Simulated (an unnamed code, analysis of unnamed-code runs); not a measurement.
# SrAl2S4 (Cccm): the host for defect calculations, part 3 of 3

Aim: the runs on the perfect crystal SrAl2S4 (Cccm) that a defect calculation needs first.

unnamed code; plane-wave PAW DFT, PBEsol; single point of the host's primitive cell on a dense mesh (the session's first sound run).

So far: The starting structure; Primitive cell on a dense mesh; Self-consistent run; Defect free supercell relaxed from its symmetric sites.

## Step 5: Defect free supercell relaxed from displaced atoms

This step: plane-wave PAW DFT, PBEsol; relaxation of the defect-free supercell from random displacements, a test of the host's stability (unnamed code).

pristine.rattled/input.yaml

```yaml
crystal:
  lattice:
    - [0.0, 10.3668170904, 10.4147745214]
    - [5.9170856315, 0.0, 10.4147745214]
    - [5.9170856315, 10.3668170904, 0.0]
  atoms:
    - { symbol: Sr, position: [0.375, 0.875, 0.125] }
    - { symbol: Sr, position: [0.375, 0.875, 0.625] }
    - { symbol: Sr, position: [0.875, 0.375, 0.125] }
    - { symbol: Sr, position: [0.875, 0.375, 0.625] }
    - { symbol: Sr, position: [0.125, 0.625, 0.375] }
    - { symbol: Sr, position: [0.125, 0.625, 0.875] }
    - { symbol: Sr, position: [0.625, 0.125, 0.375] }
    - { symbol: Sr, position: [0.625, 0.125, 0.875] }
    - { symbol: Al, position: [0.1186093923, 0.8813906077, 0.1198136814] }
    - { symbol: Al, position: [0.1186093923, 0.8813906077, 0.6198136814] }
    - { symbol: Al, position: [0.6186093923, 0.3813906077, 0.1198136814] }
    - { symbol: Al, position: [0.6186093923, 0.3813906077, 0.6198136814] }
    - { symbol: Al, position: [0.3813906077, 0.6186093923, 0.3801863186] }
    - { symbol: Al, position: [0.3813906077, 0.6186093923, 0.8801863186] }
    - { symbol: Al, position: [0.8813906077, 0.1186093923, 0.3801863186] }
    - { symbol: Al, position: [0.8813906077, 0.1186093923, 0.8801863186] }
    - { symbol: Al, position: [0.3698136814, 0.1301863186, 0.3686093923] }
    - { symbol: Al, position: [0.3698136814, 0.1301863186, 0.8686093923] }
    - { symbol: Al, position: [0.8698136814, 0.6301863186, 0.3686093923] }
    - { symbol: Al, position: [0.8698136814, 0.6301863186, 0.8686093923] }
    - { symbol: Al, position: [0.1301863186, 0.3698136814, 0.1313906077] }
    - { symbol: Al, position: [0.1301863186, 0.3698136814, 0.6313906077] }
    - { symbol: Al, position: [0.6301863186, 0.8698136814, 0.1313906077] }
    - { symbol: Al, position: [0.6301863186, 0.8698136814, 0.6313906077] }
    - { symbol: S, position: [0.3236361532, 0.6763638468, 0.0910671662] }
    - { symbol: S, position: [0.3236361532, 0.6763638468, 0.5910671662] }
    - { symbol: S, position: [0.8236361532, 0.1763638468, 0.0910671662] }
    - { symbol: S, position: [0.8236361532, 0.1763638468, 0.5910671662] }
    - { symbol: S, position: [0.1763638468, 0.8236361532, 0.4089328338] }
    - { symbol: S, position: [0.1763638468, 0.8236361532, 0.9089328338] }
    - { symbol: S, position: [0.6763638468, 0.3236361532, 0.4089328338] }
    - { symbol: S, position: [0.6763638468, 0.3236361532, 0.9089328338] }
    - { symbol: S, position: [0.3410671662, 0.1589328338, 0.0736361532] }
    - { symbol: S, position: [0.3410671662, 0.1589328338, 0.5736361532] }
    - { symbol: S, position: [0.8410671662, 0.6589328338, 0.0736361532] }
    - { symbol: S, position: [0.8410671662, 0.6589328338, 0.5736361532] }
    - { symbol: S, position: [0.1589328338, 0.3410671662, 0.4263638468] }
    - { symbol: S, position: [0.1589328338, 0.3410671662, 0.9263638468] }
    - { symbol: S, position: [0.6589328338, 0.8410671662, 0.4263638468] }
    - { symbol: S, position: [0.6589328338, 0.8410671662, 0.9263638468] }
    - { symbol: S, position: [0.4174309579, 0.9174309579, 0.3325690421] }
    - { symbol: S, position: [0.4174309579, 0.9174309579, 0.8325690421] }
    - { symbol: S, position: [0.9174309579, 0.4174309579, 0.3325690421] }
    - { symbol: S, position: [0.9174309579, 0.4174309579, 0.8325690421] }
    - { symbol: S, position: [0.0825690421, 0.0825690421, 0.1674309579] }
    - { symbol: S, position: [0.0825690421, 0.0825690421, 0.6674309579] }
    - { symbol: S, position: [0.5825690421, 0.5825690421, 0.1674309579] }
    - { symbol: S, position: [0.5825690421, 0.5825690421, 0.6674309579] }
    - { symbol: S, position: [0.0825690421, 0.5825690421, 0.1674309579] }
    - { symbol: S, position: [0.0825690421, 0.5825690421, 0.6674309579] }
    - { symbol: S, position: [0.5825690421, 0.0825690421, 0.1674309579] }
    - { symbol: S, position: [0.5825690421, 0.0825690421, 0.6674309579] }
    - { symbol: S, position: [0.4174309579, 0.4174309579, 0.3325690421] }
    - { symbol: S, position: [0.4174309579, 0.4174309579, 0.8325690421] }
    - { symbol: S, position: [0.9174309579, 0.9174309579, 0.3325690421] }
    - { symbol: S, position: [0.9174309579, 0.9174309579, 0.8325690421] }
basis:
  ecutwfc: 280
  xc_grid: 2
hamiltonian:
  xc: pbesol
kpoints:
  mp_grid: { grid: [1, 1, 1] }
scf:
  occupations: { method: fermi_dirac, width: 0.01 }
  max_iter: 80
output:
  forces: true
relax:
  f_tol: 0.01
  max_steps: 120
  random_displacement: { amplitude: 0.08, seed: 57 }
checkpoint:
  write: "../pristine.rattled.run"
  compress: false
  write_wavefunctions: false
  write_every: 100000
```

Run with:

```
> dft run input.yaml --threads 4 --pin off --max-ram 7536MiB --backend cpu --events-out ev --progress --plain --runs-dir out
```

Numbers of over 12 decimals in the logs are rounded to 6 here.

Log:

```text
[...]
Crystal: 56 atoms, lattice volume = 1277.713 Å³
Basis set: ecut = 280 eV, 13585 PW (Γ), exchange–correlation on 162×144×144 points (8 copies of the dense FFT grid, shifted against one another)
Bands: 216, of which v1, the nominal top of the filled ones, is band 160 counted from 1 (159 counted from 0)
Symmetry: 1 space group operations
k-points: 1
[...]
SCF iter   1: F=—  HF=-64726.421061 eV  |F-HF|=—  |Δ(HF+E_count)|=         —  Δρ=3.69e-3  dr2=2.56e-1  ethr=1.77e-3  ⟨swp⟩=10.0  Hψ=1182  notcnv=0  defer=1
[...]
SCF iter   6: F=-64726.372315 eV  HF=-64726.372315 eV  |F-HF|=3.40e-7  |Δ(HF+E_count)|=   1.41e-6  Δρ=3.43e-6  dr2=3.04e-7  ethr=7.81e-10  ⟨swp⟩=4.0  Hψ=619  notcnv=0
SCF 1 converged in 6 iterations: F = -64726.372315 eV  dr2 = 3.04e-7
[...]
relax step   1: F+E_penalty+E_count = -64726.37231501 eV  Δ(F+E_penalty+E_count) = +0.000e0 eV  max|allowed force component| = 1.497e0 eV/Å  Δτ_max = 0.0000 Å  (6 SCF iters, dr2 threshold 2.50e-6 eV, accepted)
[... the SCF cycles and remarks between the steps are left out from here to the last step ...]
relax step   2: F+E_penalty+E_count = -64727.29965213 eV  Δ(F+E_penalty+E_count) = -9.273e-1 eV  max|allowed force component| = 5.627e-1 eV/Å  Δτ_max = 0.1534 Å  (6 SCF iters, dr2 threshold 1.00e-4 eV, accepted)
relax step   3: F+E_penalty+E_count = -64727.58542676 eV  Δ(F+E_penalty+E_count) = -2.858e-1 eV  max|allowed force component| = 7.053e-2 eV/Å  Δτ_max = 0.0931 Å  (5 SCF iters, dr2 threshold 1.98e-5 eV, accepted)
relax step   4: F+E_penalty+E_count = -64727.58941840 eV  Δ(F+E_penalty+E_count) = -3.992e-3 eV  max|allowed force component| = 4.149e-3 eV/Å  Δτ_max = 0.0156 Å  (5 SCF iters, dr2 threshold 3.11e-7 eV, accepted)
[...]
SCF iter   3: F=-64727.589418 eV  HF=-64727.589418 eV  |F-HF|=1.21e-8  |Δ(HF+E_count)|=   6.37e-8  Δρ=7.09e-7  dr2=1.27e-8  ethr=2.03e-11  ⟨swp⟩=2.0  Hψ=632  notcnv=0
SCF 5 converged in 3 iterations: F = -64727.589418 eV  dr2 = 1.27e-8
relax step   5: F+E_penalty+E_count = -64727.58941848 eV  Δ(F+E_penalty+E_count) = -7.205e-8 eV  max|allowed force component| = 4.142e-3 eV/Å  Δτ_max = 0.0000 Å  (3 SCF iters, accepted)
SCF converged after 3 iterations
Free energy (F): -64727.589418 eV
[...]
Internal energy: -64727.589418 eV  (E = F + TS)
E sigma→0 (E₀):  -64727.589418 eV
Fermi energy:    6.345311 eV
[...]
--- Forces (eV/Å), atoms counted from 1 ---
  atom   1  Sr     0.00167447    -0.00216129     0.00047593
  atom   2  Sr     0.00157976     0.00048202    -0.00136839
  atom   3  Sr    -0.00157672    -0.00083698     0.00119882
  atom   4  Sr     0.00040953    -0.00015035    -0.00136042
  atom   5  Sr     0.00202495    -0.00194782     0.00211855
  atom   6  Sr    -0.00051778     0.00012819     0.00113225
  atom   7  Sr    -0.00098207     0.00115431     0.00129051
  atom   8  Sr    -0.00016615    -0.00012330    -0.00116808
  atom   9  Al    -0.00138882     0.00082593     0.00016277
  atom  10  Al     0.00163015    -0.00133248    -0.00022793
  atom  11  Al     0.00161418    -0.00160143     0.00384081
  atom  12  Al    -0.00139553    -0.00056327     0.00000346
  atom  13  Al    -0.00193940    -0.00234293    -0.00061878
  atom  14  Al     0.00015018     0.00036194     0.00016639
  atom  15  Al     0.00217042     0.00023808     0.00027493
  atom  16  Al    -0.00142832    -0.00143534     0.00148168
  atom  17  Al     0.00083951     0.00046944    -0.00203648
  atom  18  Al    -0.00087983    -0.00028270     0.00037038
  atom  19  Al    -0.00060809     0.00124035     0.00130775
  atom  20  Al    -0.00063641     0.00147076     0.00040915
  atom  21  Al     0.00161172     0.00026539    -0.00040016
  atom  22  Al    -0.00019744     0.00167551    -0.00224836
  atom  23  Al    -0.00137911    -0.00078495    -0.00143313
  atom  24  Al     0.00023250     0.00097739     0.00039814
  atom  25  S      0.00038125    -0.00008148     0.00101951
  atom  26  S     -0.00115832    -0.00083683     0.00030665
  atom  27  S     -0.00037814     0.00010016     0.00011535
  atom  28  S     -0.00091482     0.00068901    -0.00038165
  atom  29  S     -0.00034781     0.00046716     0.00049945
  atom  30  S      0.00047777    -0.00037653     0.00081565
  atom  31  S     -0.00107599     0.00058038    -0.00062926
  atom  32  S      0.00017633     0.00067394    -0.00123214
  atom  33  S     -0.00065487    -0.00059560    -0.00162896
  atom  34  S      0.00008512     0.00151534     0.00096263
  atom  35  S      0.00215813     0.00188841    -0.00065706
  atom  36  S      0.00191566    -0.00101220    -0.00156618
  atom  37  S     -0.00078479     0.00127859     0.00069590
  atom  38  S      0.00224555     0.00075743    -0.00088319
  atom  39  S     -0.00060500    -0.00171458     0.00240641
  atom  40  S      0.00110660     0.00241759    -0.00021715
[...]
atom  45  S      0.00097887    -0.00047811    -0.00097041
  atom  46  S     -0.00196352    -0.00046817    -0.00087747
  atom  47  S      0.00148051     0.00067686    -0.00150226
  atom  48  S     -0.00150286     0.00009393    -0.00145904
  atom  49  S     -0.00271187     0.00029601    -0.00151512
  atom  50  S     -0.00080779     0.00222101     0.00200494
  atom  51  S      0.00108940    -0.00058880     0.00407120
  atom  52  S      0.00093952    -0.00133559     0.00162456
  atom  53  S     -0.00020112    -0.00016798    -0.00414183
  atom  54  S      0.00014023    -0.00098444     0.00026699
  atom  55  S      0.00102813    -0.00165540    -0.00303100
  atom  56  S      0.00055290    -0.00172571    -0.00124451
  max |Σ_I F_I| component: 2.83e-5 eV/Å
--- Relaxed structure (5 steps of the walk, 5 accepted, 0 SCFs on fresh bases) ---
  F+E_penalty+E_count = -64727.58941848 eV   max|allowed force component| = 4.142e-3 eV/Å
  atoms:
    - { symbol: Sr, position: [0.375227, 0.875485, 0.124993] }
    - { symbol: Sr, position: [0.375173, 0.875601, 0.624990] }
    - { symbol: Sr, position: [0.875148, 0.375572, 0.125030] }
    - { symbol: Sr, position: [0.875200, 0.375548, 0.624963] }
    - { symbol: Sr, position: [0.125278, 0.625455, 0.374925] }
    - { symbol: Sr, position: [0.125122, 0.625554, 0.875004] }
    - { symbol: Sr, position: [0.625067, 0.125591, 0.375151] }
    - { symbol: Sr, position: [0.625232, 0.125590, 0.874970] }
    - { symbol: Al, position: [0.118897, 0.881857, 0.119866] }
    - { symbol: Al, position: [0.118986, 0.881820, 0.619866] }
    - { symbol: Al, position: [0.618936, 0.381735, 0.119914] }
    - { symbol: Al, position: [0.618892, 0.381904, 0.619887] }
    - { symbol: Al, position: [0.381515, 0.619324, 0.380187] }
    - { symbol: Al, position: [0.381398, 0.619326, 0.880191] }
    - { symbol: Al, position: [0.881461, 0.119343, 0.380134] }
    - { symbol: Al, position: [0.881457, 0.119258, 0.880247] }
    - { symbol: Al, position: [0.370005, 0.130757, 0.368657] }
    - { symbol: Al, position: [0.370038, 0.130716, 0.868798] }
    - { symbol: Al, position: [0.869932, 0.630742, 0.368771] }
    - { symbol: Al, position: [0.869873, 0.630755, 0.868671] }
    - { symbol: Al, position: [0.130294, 0.370484, 0.131230] }
    - { symbol: Al, position: [0.130223, 0.370498, 0.631185] }
    - { symbol: Al, position: [0.630294, 0.870412, 0.131216] }
    - { symbol: Al, position: [0.630316, 0.870353, 0.631343] }
    - { symbol: S, position: [0.323913, 0.676789, 0.091099] }
    - { symbol: S, position: [0.323984, 0.676789, 0.591123] }
    - { symbol: S, position: [0.823927, 0.176740, 0.091177] }
    - { symbol: S, position: [0.823934, 0.176870, 0.591061] }
    - { symbol: S, position: [0.176463, 0.824296, 0.408980] }
    - { symbol: S, position: [0.176382, 0.824322, 0.908977] }
    - { symbol: S, position: [0.676387, 0.324384, 0.408983] }
    - { symbol: S, position: [0.676460, 0.324284, 0.908975] }
    - { symbol: S, position: [0.341202, 0.159623, 0.073809] }
    - { symbol: S, position: [0.341118, 0.159591, 0.573733] }
    - { symbol: S, position: [0.841221, 0.659469, 0.073617] }
    - { symbol: S, position: [0.841302, 0.659461, 0.573700] }
    - { symbol: S, position: [0.159096, 0.341642, 0.426117] }
    - { symbol: S, position: [0.159167, 0.341594, 0.926162] }
    - { symbol: S, position: [0.658988, 0.841639, 0.426376] }
    - { symbol: S, position: [0.659009, 0.841728, 0.926186] }
    - { symbol: S, position: [0.417518, 0.918027, 0.332550] }
    - { symbol: S, position: [0.417537, 0.917998, 0.832674] }
    - { symbol: S, position: [0.917545, 0.417984, 0.332591] }
    - { symbol: S, position: [0.917493, 0.417971, 0.832527] }
    - { symbol: S, position: [0.082818, 0.083162, 0.167379] }
    - { symbol: S, position: [0.082758, 0.083190, 0.667506] }
    - { symbol: S, position: [0.582849, 0.583098, 0.167341] }
    - { symbol: S, position: [0.582726, 0.583241, 0.667488] }
    - { symbol: S, position: [0.082601, 0.583321, 0.167427] }
    - { symbol: S, position: [0.082592, 0.583262, 0.667382] }
    - { symbol: S, position: [0.582816, 0.083077, 0.167398] }
    - { symbol: S, position: [0.582822, 0.083065, 0.667440] }
    - { symbol: S, position: [0.417594, 0.418010, 0.332689] }
    - { symbol: S, position: [0.417595, 0.417965, 0.832617] }
    - { symbol: S, position: [0.917616, 0.917995, 0.332643] }
    - { symbol: S, position: [0.917664, 0.917921, 0.832600] }
```

The job ended after 9.4 s (4 threads of Intel Xeon Platinum 8488C (Sapphire Rapids), shared host; peak memory 1 GiB).

The steps of the relaxation:

| step | energy less that of the first step (eV) | largest force component (eV/Å) |
| --- | --- | --- |
| 1 | 0.0000 | 1.4970 |
| 2 | -0.9273 | 0.5627 |
| 3 | -1.2131 | 0.0705 |
| 4 | -1.2171 | 0.0041 |
| 5 | -1.2171 | 0.0041 |

The relaxation ends 22 meV an atom lower than the displaced start, with a largest force component of 0.0041 eV/Å.

## Step 6: Outcome

| Property | Result |
| --- | --- |
| supercell relaxed in its symmetry less the displaced and relaxed one | 0.000 eV |
| energy an atom at the zone centre alone less that on the dense mesh | 0.005 eV |

Step 5: The energy fell by 1.217 eV from the randomly displaced start; the atoms end within 0.005 Å of the sites as typed, once the mean shift is taken out. The displaced cell ends within 0.01 eV of the symmetric one relaxed in its symmetry, so no lower structure shows in this supercell. All at zero temperature.

[Logs are printed without paths, hosts, clocks, repeated set-up lines and the standing remarks that a program may print on its own settings, such as how far it seeks lower states.]

[Hosts, paths, dates, database ids (printed as entryN), source tags and the programs' standing remarks are cut or masked in the printed files.]

[Runs of the host that timed out are not shown.]

[For some hosts the program warned that the k-mesh of the response run may be too coarse for force constants and the static dielectric constant; such warnings are not always shown.]
